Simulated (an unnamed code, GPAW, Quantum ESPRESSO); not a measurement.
# Angle-resolved view of monolayer H-TaSe2, part 9 of 10

Wanted: the bands by layer, the work function or ionisation potential, and valence spectra of monolayer H-TaSe2. The plain 1×1 cell leaves out the charge-density wave that the real sheet forms. Spin–orbit coupling is left out of the bands unless a step names it.

From the literature, measured:
- Band energy, upper non-dispersive band, below Fermi level: 0.3 eV (ARPES; MBE-grown monolayer on bilayer graphene; 10 K; Weak non-dispersive state, seen in the graphene K-point spectrum and overlapping graphene pi bands; charge density wave phase). “Controlling structure and interfacial interaction of monolayer TaSe2 on bilayer graphene”, 2024, pmc:11018566.
- Band energy, first non-dispersive CDW state, below Fermi level: 0.3 eV (ARPES; MBE monolayer on bilayer graphene; Weak non-dispersive feature seen near graphene K point, overlapping graphene pi bands; charge-density-wave phase on a substrate.). “Controlling structure and interfacial interaction of monolayer TaSe2 on bilayer graphene”, 2024, arxiv:2407.19207.

unnamed code, Quantum ESPRESSO 7.5 and GPAW 26.7.0; DFT, LDA, plane-wave PAW, default files, scalar-relativistic (the session's first sound run).

So far, work function, upper face (eV): step 3 (relaxing the atoms, LDA) 5.52; step 4 (bands by layer, LDA) 5.62; step 6 (Quantum ESPRESSO: planar potential) 5.63; step 9 (the same cell in GPAW, LDA, GPAW) 5.63.

## (10) GPAW with atomic orbitals

This step: DFT, LDA, PAW datasets of GPAW, numerical atomic orbitals (LCAO), scalar-relativistic (GPAW 26.7.0).

An atomic-orbital basis pays off in large cells; this run shows what it costs in accuracy.

File run.py:

```python
import json
import numpy as np
from ase import Atoms
from ase.parallel import paropen
from gpaw import GPAW, PW, FermiDirac, Mixer, MixerDif, setup_paths

atoms = Atoms(['Se', 'Ta', 'Se'],
              cell=[[3.362247, 0.0, -0.0], [-1.681124, 2.911791, 0.0], [-0.0, 0.0, 18.44682]],
              scaled_positions=[[0.333333, 0.666667, 0.593075], [0.666667, 0.333333, 0.502999], [0.333333, 0.666667, 0.412923]],
              pbc=(True, True, False),
              magmoms=[0.0, -0.6, 0.0])
params = dict(mode='lcao',
              xc='LDA',
              kpts={'size': (12, 12, 1), 'gamma': True},
              occupations=FermiDirac(0.02),
              nbands=-8,
              maxiter=200,
              txt='gs.txt',
              basis='dzp',
              h=0.2,
              mixer=MixerDif(0.05, 8, 80),
              poissonsolver={'dipolelayer': 'xy'})
atoms.calc = calc = GPAW(**params)
atoms.get_potential_energy()
ef = calc.get_fermi_level()
nk, ns = len(calc.get_ibz_k_points()), calc.get_number_of_spins()
out = dict(free=atoms.get_potential_energy(force_consistent=True), ef=ef, nel=calc.get_number_of_electrons(), cell=atoms.cell[:], frac=atoms.get_scaled_positions(wrap=False),
           eig=[[calc.get_eigenvalues(k, s) for k in range(nk)] for s in range(ns)], forces=atoms.get_forces(apply_constraint=False), moments=atoms.get_magnetic_moments())
out['v'] = calc.get_electrostatic_potential().mean(axis=(0, 1))
out['site_potential'] = calc.get_atomic_electrostatic_potentials()
dos = calc.dos(shift_fermi_level=False)
e = ef + np.arange(-30, 12, 0.05)
out['e'], out['dos'] = e - ef, dos.raw_dos(e, width=0.12)
kpts = [[0.333333, 0.333333, 0.0], [0.316667, 0.316667, 0.0], [0.3, 0.3, 0.0], [0.283333, 0.283333, 0.0], ..., [0.35, 0.3, 0.0]]  # list cut here
bands = calc.fixed_density(kpts=kpts, symmetry='off', txt='bands.txt')
out['band_e'] = [[bands.get_eigenvalues(k, s) for k in range(len(kpts))] for s in range(ns)]
bands.write('bands.gpw', mode='all')
with paropen('out.json', 'w') as f:
    json.dump(out, f, default=lambda a: a.tolist())
```

Command:

```
$ OMP_NUM_THREADS=1 mpirun -n 8 gpaw python run.py > run.log
```

Numbers of over 12 decimals in the logs are rounded to 6 here.

Log:

```text
__  _  _
 | _ |_)|_||  |
 |__||  | ||/\| - 26.7.0

units:  Angstrom and eV
cores:  8
OpenMP: True

Versions:

Paths:

Git-hashes:

OMP_NUM_THREADS: 1

Environment variables:
  GPAW_CPUPY:          False
  GPAW_DEBUG:          False
  GPAW_MPI_BACKEND:    cgpaw
  GPAW_MPI_OPTIONS:    None
  GPAW_NO_C_EXTENSION: False
  GPAW_NO_GPU_MPI:     False
  GPAW_TRACE:          False
  GPAW_USE_GPUS:       False

Input parameters:
  mode=LCAO(),
  basis={'default': 'dzp'},
  h=0.2,
  kpts=MonkhorstPack(size=(12, 12, 1), gamma=True),
  maxiter=200,
  mixer=Pulay(name='pulay', nmaxold=8, beta=0.05, weight=80, sigma=0.015, g_ss=None),
  nbands=-8,
  occupations=Occupations(name='fermi-dirac', width=0.02, fixmagmom=False),
  poissonsolver=PoissonSolver(dipolelayer='xy'),
  xc=XC(name='LDA')

        Se

           Ta

        Se

Atoms  # Å, Bohr magnetons
|   | symbol |         x |        y |         z |    initial magnetic moments |
|---|--------|-----------|----------|-----------|-----------------------------|
| 0 |     Se | -0.000002 | 1.941195 | 10.940348 | ( 0.0000,  0.0000,  0.0000) |
| 1 |     Ta |  1.681125 | 0.970596 |  9.278732 | ( 0.0000,  0.0000, -0.6000) |
| 2 |     Se | -0.000002 | 1.941195 |  7.617116 | ( 0.0000,  0.0000,  0.0000) |

Unit cell  # Å
| periodic |         x |        y |         z |   lengths |     angles |
|----------|-----------|----------|-----------|-----------|------------|
|      yes |  3.362247 | 0.000000 | -0.000000 |  3.362247 |  90.000000 |
|      yes | -1.681124 | 2.911791 |  0.000000 |  3.362247 |  90.000000 |
|       no | -0.000000 | 0.000000 | 18.446820 | 18.446820 | 120.000010 |

Number of symmetries: 1
Symmetry operations  # r_c * U_cc + t_c -> r_c
|   | kind |            matrix            |
|---|------|------------------------------|
| 0 |  E   |  1, 0, 0,  0, 1, 0,  0, 0, 1 |

BZ-sampling:
  Number of BZ points: 144
  Number of IBZ points: 74

  Monkhorst-Pack size: [12, 12, 1]
  Monkhorst-Pack shift: [0.041667, 0.041667, 0.0]

K-points  # in reciprocal-cell coordinates
|     |                                coordinates |     weight |
|-----|--------------------------------------------|------------|
|   0 | ( -0.00000000,  -0.00000000,   0.00000000) | 0.00694444 |
|   1 | ( -0.00000000,   0.08333333,   0.00000000) | 0.01388889 |
|   2 | ( -0.00000000,   0.16666667,   0.00000000) | 0.01388889 |
|   3 | ( -0.00000000,   0.25000000,   0.00000000) | 0.01388889 |
|   4 | ( -0.00000000,   0.33333333,   0.00000000) | 0.01388889 |
|   5 | ( -0.00000000,   0.41666667,   0.00000000) | 0.01388889 |
|   6 | ( -0.00000000,   0.50000000,   0.00000000) | 0.00694444 |
|   7 | (  0.08333333,  -0.41666667,   0.00000000) | 0.01388889 |
|   8 | (  0.08333333,  -0.33333333,   0.00000000) | 0.01388889 |
|   9 | (  0.08333333,  -0.25000000,   0.00000000) | 0.01388889 |
| ... |                                            |            |
|  73 | (  0.50000000,   0.50000000,   0.00000000) | 0.00694444 |

basis functions: 55
Spin-components: 2 (collinear spins)
Bands:           21
Projectors:      16
Spin-degeneracy: 1
Datatype:        <class 'complex'>

  Storage: CPU
  Wave functions: 2_735_040 bytes (341_880 per core)

Parallelization:
  kpt:    8
  domain: 1
  band:   1

Density:
  Valence electrons: 25.0
  Components: 2
  Grid points: [16 16 92]
  Charge: 0.0  # |e|

Potential:
  Grid points: [16 16 92]

species:
  Se:
    name:    Selenium
    Z:       34.0
    valence: 6
    core:    28
    charge:  0.0  # [|e|]
    file:    Se.LDA.gz
    compensation charges:
      type: gauss
      rc: 0.27  # [Å]
      lmax: 2
    cutoffs:
      filter: 1.77  # [Å]
      core: 2.67  # [Å]
    projectors
    | kind |    occ | energy [eV] | rcut [Å] |
    |------|--------|-------------|----------|
    |   4s |  2.000 |     -17.472 |    0.847 |
    |   4p |  4.000 |      -6.656 |    1.005 |
    |    s |        |       9.739 |    0.847 |
    |    p |        |      20.555 |    1.005 |
    |    d |        |       0.000 |    0.847 |

    LCAO basis set for Se:
      Name: dzp
      File: Se.dzp.basis.gz
      Number of radial functions: 5
      Number of spherical harmonics: 13
        l=0, rc=5.7344 Bohr: 4s-sz confined orbital
        l=1, rc=7.2656 Bohr: 4p-sz confined orbital
        l=0, rc=3.1875 Bohr: 4s-dz split-valence wave
        l=1, rc=4.2188 Bohr: 4p-dz split-valence wave
        l=2, rc=7.2656 Bohr: d-type Gaussian polarization
      Number of RI-basis functions 0

  Ta:
    name:    Tantalum
    Z:       73.0
    valence: 13
    core:    60
    charge:  0.0  # [|e|]
    file:    Ta.LDA.gz
    compensation charges:
      type: gauss
      rc: 0.42  # [Å]
      lmax: 2
    cutoffs:
      filter: 2.36  # [Å]
      core: 3.45  # [Å]
    projectors
    | kind |    occ | energy [eV] | rcut [Å] |
    |------|--------|-------------|----------|
    |   5s |  2.000 |     -72.979 |    1.365 |
    |   6s |  2.000 |      -5.599 |    1.365 |
    |   5p |  6.000 |     -39.590 |    1.349 |
    |   6p |  0.000 |      -1.483 |    1.349 |
    |   5d |  3.000 |      -3.794 |    1.307 |
    |    d |        |      23.417 |    1.307 |

    LCAO basis set for Ta:
      Name: dzp
      File: Ta.dzp.basis.gz
      Number of radial functions: 11
      Number of spherical harmonics: 29
        l=0, rc=3.4531 Bohr: 5s-sz confined orbital
        l=0, rc=9.2500 Bohr: 6s-sz confined orbital
        l=1, rc=4.1562 Bohr: 5p-sz confined orbital
        l=1, rc=13.0938 Bohr: 6p-sz confined orbital
        l=2, rc=7.7188 Bohr: 5d-sz confined orbital
        l=0, rc=2.2031 Bohr: 5s-dz split-valence wave
        l=0, rc=5.5781 Bohr: 6s-dz split-valence wave
        l=1, rc=2.6094 Bohr: 5p-dz split-valence wave
        l=1, rc=8.1250 Bohr: 6p-dz split-valence wave
        l=2, rc=4.5156 Bohr: 5d-dz split-valence wave
        l=1, rc=9.2500 Bohr: p-type Gaussian polarization
      Number of RI-basis functions 0

Reference energy: -555956.666863  # eV

eigensolver:
  <gpaw.new.lcao.eigensolver.LCAOEigensolver object at 0x143fe2bb7a10>
density mixing:
  Pulay-Mixer
  Linear mixing parameters: 0.05
  Old densities: 8
  Fourier metric: weight=80, sigma=0.015

occupation numbers:
  Fermi-Dirac:
    width: 0.0200  # eV

FastPoissonSolver using
    Stencil: 8*3+1=25 point O(h^6) finite-difference Laplacian
    FFT axes: [np.int64(0), np.int64(1)]
    FST axes: [np.int64(2)]

Dipole correction along z-axis
xc functional:
  name: None
interpolation: tri-quintic # 5. degree polynomial

        Se

           Ta

        Se

Atoms  # Å, Bohr magnetons
[...]
|   6 | ( -0.00000000,   0.50000000,   0.00000000) | 0.00694444 |
|   7 | (  0.08333333,  -0.41666667,   0.00000000) | 0.01388889 |
|   8 | (  0.08333333,  -0.33333333,   0.00000000) | 0.01388889 |
|   9 | (  0.08333333,  -0.25000000,   0.00000000) | 0.01388889 |
| ... |                                            |            |
|  73 | (  0.50000000,   0.50000000,   0.00000000) | 0.00694444 |

basis functions: 55
Spin-components: 2 (collinear spins)
Bands:           21
Projectors:      16
Spin-degeneracy: 1
Datatype:        <class 'complex'>

  Storage: CPU
  Wave functions: 2_735_040 bytes (341_880 per core)

Parallelization:
  kpt:    8
  domain: 1
  band:   1

Density:
  Valence electrons: 25.0
  Components: 2
  Grid points: [16 16 92]
  Charge: 0.0  # |e|

Potential:
  Grid points: [16 16 92]

species:
  Se:
    name:    Selenium
    Z:       34.0
    valence: 6
    core:    28
    charge:  0.0  # [|e|]
    file:    Se.LDA.gz
    compensation charges:
      type: gauss
      rc: 0.27  # [Å]
      lmax: 2
    cutoffs:
      filter: 1.77  # [Å]
      core: 2.67  # [Å]
    projectors
    | kind |    occ | energy [eV] | rcut [Å] |
    |------|--------|-------------|----------|
    |   4s |  2.000 |     -17.472 |    0.847 |
    |   4p |  4.000 |      -6.656 |    1.005 |
    |    s |        |       9.739 |    0.847 |
    |    p |        |      20.555 |    1.005 |
    |    d |        |       0.000 |    0.847 |

    LCAO basis set for Se:
      Name: dzp
      File: Se.dzp.basis.gz
      Number of radial functions: 5
      Number of spherical harmonics: 13
        l=0, rc=5.7344 Bohr: 4s-sz confined orbital
        l=1, rc=7.2656 Bohr: 4p-sz confined orbital
        l=0, rc=3.1875 Bohr: 4s-dz split-valence wave
        l=1, rc=4.2188 Bohr: 4p-dz split-valence wave
        l=2, rc=7.2656 Bohr: d-type Gaussian polarization
      Number of RI-basis functions 0

  Ta:
    name:    Tantalum
    Z:       73.0
    valence: 13
    core:    60
    charge:  0.0  # [|e|]
    file:    Ta.LDA.gz
    compensation charges:
      type: gauss
      rc: 0.42  # [Å]
      lmax: 2
    cutoffs:
      filter: 2.36  # [Å]
      core: 3.45  # [Å]
    projectors
    | kind |    occ | energy [eV] | rcut [Å] |
    |------|--------|-------------|----------|
    |   5s |  2.000 |     -72.979 |    1.365 |
    |   6s |  2.000 |      -5.599 |    1.365 |
    |   5p |  6.000 |     -39.590 |    1.349 |
    |   6p |  0.000 |      -1.483 |    1.349 |
    |   5d |  3.000 |      -3.794 |    1.307 |
    |    d |        |      23.417 |    1.307 |

    LCAO basis set for Ta:
      Name: dzp
      File: Ta.dzp.basis.gz
      Number of radial functions: 11
      Number of spherical harmonics: 29
        l=0, rc=3.4531 Bohr: 5s-sz confined orbital
        l=0, rc=9.2500 Bohr: 6s-sz confined orbital
        l=1, rc=4.1562 Bohr: 5p-sz confined orbital
        l=1, rc=13.0938 Bohr: 6p-sz confined orbital
        l=2, rc=7.7188 Bohr: 5d-sz confined orbital
        l=0, rc=2.2031 Bohr: 5s-dz split-valence wave
        l=0, rc=5.5781 Bohr: 6s-dz split-valence wave
        l=1, rc=2.6094 Bohr: 5p-dz split-valence wave
        l=1, rc=8.1250 Bohr: 6p-dz split-valence wave
        l=2, rc=4.5156 Bohr: 5d-dz split-valence wave
        l=1, rc=9.2500 Bohr: p-type Gaussian polarization
      Number of RI-basis functions 0

Reference energy: -555956.666863  # eV

eigensolver:
  <gpaw.new.lcao.eigensolver.LCAOEigensolver object at 0x143fe296e570>
density mixing:
  Pulay-Mixer
  Linear mixing parameters: 0.05
  Old densities: 8
  Fourier metric: weight=80, sigma=0.015

occupation numbers:
  Fermi-Dirac:
    width: 0.0200  # eV

FastPoissonSolver using
    Stencil: 8*3+1=25 point O(h^6) finite-difference Laplacian
    FFT axes: [np.int64(0), np.int64(1)]
    FST axes: [np.int64(2)]

Dipole correction along z-axis
xc functional:
  name: None
interpolation: tri-quintic # 5. degree polynomial

convergence criteria:
- Maximum [total energy] change in last 3 cyles: 0.0005 eV / valence electron
- Maximum integral of absolute [dens]ity change: 0.0001 electrons / valence electron
- Maximum integral of absolute [eigenst]ate change: 4e-08 eV^2 / valence electron
maximum number of iterations: 200

SCF iterations
|iter     |      energy | eigst |  dens |  magmom |
|---------|-------------|-------|-------|---------|
|iter:   1|  -20.908482 |      c|       |  -0.5949|
|iter:   2|  -20.887671 |      c| -1.24 |  -0.5771|
|iter:   3|  -20.822302 |      c| -1.26 |  -0.4669|
|iter:   4|  -20.805562 |      c| -1.43 |  -0.3248|
|iter:   5|  -20.807935 |      c| -1.73 |  -0.2497|
|iter:   6|  -20.808466c|      c| -1.91 |  -0.1731|
|iter:   7|  -20.809451c|      c| -2.19 |  -0.1393|
|iter:   8|  -20.810130c|      c| -2.28 |  -0.1034|
|iter:   9|  -20.810616c|      c| -2.46 |  -0.0712|
|iter:  10|  -20.811061c|      c| -2.64 |  -0.0202|
|iter:  11|  -20.811048c|      c| -3.00 |  -0.0085|
|iter:  12|  -20.810997c|      c| -3.41 |  -0.0259|
|iter:  13|  -20.811055c|      c| -3.07 |  +0.0000|
|iter:  14|  -20.811055c|      c| -4.19c|  -0.0013|

Converged in 14 steps
Energy contributions relative to reference atoms: (reference = -555956.666863)

Energy contributions:
  Kinetic:          36.690752
  Coulomb:         -35.505495
  Zero:              0.139196
  External:          0.000000
  Xc:              -22.134061
  Entropy:          -0.002895
  Spinorbit:         0.000000
  ----------------------------
  Free energy:     -20.812502
  Extrapolated:    -20.811055

dipole moment: (-1.029743, 0.594523, 0.000004)  # |e|*Ang

Total magnetic moment: (0.000000, 0.000000, -0.001307)

Local magnetic moments
|        x |        y |         z |
|----------|----------|-----------|
| 0.000000 | 0.000000 | -0.000020 |  # Se   0
| 0.000000 | 0.000000 | -0.000559 |  # Ta   1
| 0.000000 | 0.000000 | -0.000021 |  # Se   2

Fermi level: -5.627
Eigenvalues  # (at kpt = [-0.000, -0.000, 0.000])
| band index |      eig [eV] | occ [0-1] |      eig [eV] | occ [0-1] |
|------------|---------------|-----------|---------------|-----------|
|          0 |       -73.256 |     1.000 |       -73.257 |     1.000 |
|        ... |               |           |               |           |
|          4 |       -19.992 |     1.000 |       -19.992 |     1.000 |
|          5 |       -18.670 |     1.000 |       -18.670 |     1.000 |
|          6 |       -11.317 |     1.000 |       -11.318 |     1.000 |
|          7 |        -7.531 |     1.000 |        -7.531 |     1.000 |
|          8 |        -7.530 |     1.000 |        -7.531 |     1.000 |
|          9 |        -7.272 |     1.000 |        -7.273 |     1.000 |
|         10 |        -6.316 |     1.000 |        -6.317 |     1.000 |
|         11 |        -6.316 |     1.000 |        -6.316 |     1.000 |
|         12 |        -4.930 |     0.000 |        -4.930 |     0.000 |
|         13 |        -1.958 |     0.000 |        -1.958 |     0.000 |
|         14 |        -1.958 |     0.000 |        -1.958 |     0.000 |
|         15 |        -1.938 |     0.000 |        -1.938 |     0.000 |
|         16 |        -1.937 |     0.000 |        -1.938 |     0.000 |
|         17 |        -0.377 |     0.000 |        -0.377 |     0.000 |
|         18 |         1.708 |     0.000 |         1.708 |     0.000 |
|         19 |         3.163 |     0.000 |         3.163 |     0.000 |
|         20 |         5.761 |     0.000 |         5.761 |     0.000 |

No gap
No difference between direct/indirect transitions
vacuum-level: 0.000  # V
Workfunctions: 5.627, 5.627 eV (top, bottom)

Forces  # eV/Ang
|        x |        y |        z |
|----------|----------|----------|
|  0.00027 | -0.00016 |  0.30234 |  # Se   0
| -0.00045 |  0.00026 |  0.00110 |  # Ta   1
|  0.00028 | -0.00016 | -0.33527 |  # Se   2

```

This step gave:

```yaml
free_energy: -20.81 eV
fermi_energy: -5.627 eV
site_moments: 0, -0.001, 0 μB
work_function_upper_face: 5.627 eV
work_function_lower_face: 5.627 eV
dos_at_the_fermi_level: 2.563 states/eV/cell
```

A(k,E), total, spin up over k along the path and E. Zero: Fermi level.

Ten even steps from '_' (0.02 eV⁻¹) to '@' (3.72 eV⁻¹), each cell a mean:
```
--==******==::....::++%%@@%%**==..::----::::========--------
____..::::==****##%%@@##**##@@%%##**++++****==--------..____
::--------------==--..______..::======--..__________..----::
::..______..::..________________________________________..::
____________________________________________________________
____________________________________________________________
----::__________..::------------..__________________..::----
____..------------......__......----..________..::----..____
________....::::::::--======--::....--====++++++::__________
______..::------::--++======++**++++++====--::::--..________
::------..::--==++**==++++++====****======------==**------::
........::--..----==**##**####==::..------::......::--......
------++----====----::______::==--::____..::--------==++----
==++**==::::--::--..__________..------________......::==++==
====--======::--..______________..----====--------------====
::....----====..__________________..----====::::::........::
****++------::--::______________..------....::::::----==****
....::....______::--::......::--::____..--::..__....----....
____________________..::::::..____________..------::..______
____________________________________________________________
____________________________________________________________
____________________________________________________________
```
Columns: k along the path (Å⁻¹) from 0 to 2.95; rows upwards: E (eV) from -7.7 to 4.10.

[end of part 9 of 10]

[Logs are printed without paths, hosts, clocks, repeated set-up lines and the standing remarks that a program may print on its own settings, such as how far it seeks lower states.]

[Hosts, paths, dates, database ids (printed as entryN), source tags and the programs' standing remarks are cut or masked in the printed files.]

[Maps of the electrostatic potential energy from the unnamed code leave out the sawtooth potential of an applied field or a dipole correction, so their vacuum need not be flat; work functions include it.]
